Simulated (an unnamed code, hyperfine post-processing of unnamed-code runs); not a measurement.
# A contact shift by hand: 31P in LiFeP2O7

A spin-polarised calculation (DFT, PBEsol+U, plane-wave PAW, default files (PAW set soft_2), collinear spin, scalar-relativistic; the unnamed code) with all Fe moments parallel (S = 2.5 each) puts a spin density ρ↑ − ρ↓ of 0.4602 e/Å³, counted along the moments, at one P nucleus (3 Fe through links of 131 to 139° (2) and 143° (1)). Take g = 2, spin-only moments and Θ = 0 K (a pure Curie law); γ/2π of 31P is 17.2515 MHz/T.

**Task.** Find the contact field, the hyperfine constant and the contact shift at 320 K and 290 K, supposing that the crystal is a paramagnet with these local moments at both.

1. A spin density ρ_s carries a moment density μB ρ_s, and the contact field is B_c = (2μ₀/3) μB ρ_s. For 1 e/Å³ that is 7.769 T, so B_c = 3.575 T.

2. With H = A S·I summed over the ions, A = γB_c/(2πS) = 17.2515 × 3.575 / 2.5 = 24.7 MHz.

3. In a field B0 the paramagnet reaches only a fraction of saturation, M/M_sat = g μB (S + 1) B0 / [3 k_B (T − Θ)]. At 320 K this is 4.8979e-03 per tesla, or 1.15 % at 2.35 T.

4. The shift is that fraction of B_c over B0, so B0 drops out: δ = 3.575 × 4.8979e-03 × 10⁶ = 17500 ppm at 320 K.

5. At 290 K it scales by (320 − Θ)/(290 − Θ) = 1.103, to 19300 ppm.

6. The sign says that the spin at the nucleus is parallel to the Fe moments, as where half-filled orbitals delocalise onto the site. Over this level and the 2 others of the session's ladder with the same moment and an open gap (any hybrids aside), the field runs from 3.46 to 3.69 T. Spin flips in this cell gave a rough Θ of -90 K, not relied on, which would scale the first shift by 0.78. Orbital and pseudocontact parts are not included.

The run (unnamed code, SCF and fields at the nuclei, PBEsol+U, spin-polarised, LiFeP2O7, 22 atoms, k-mesh 4×3×3, cutoff 420 eV) took 27 s on 8 threads of Arm Neoverse V1, shared host.

[Hosts, paths, dates, database ids (printed as entryN), source tags and the programs' standing remarks are cut or masked in the printed files.]
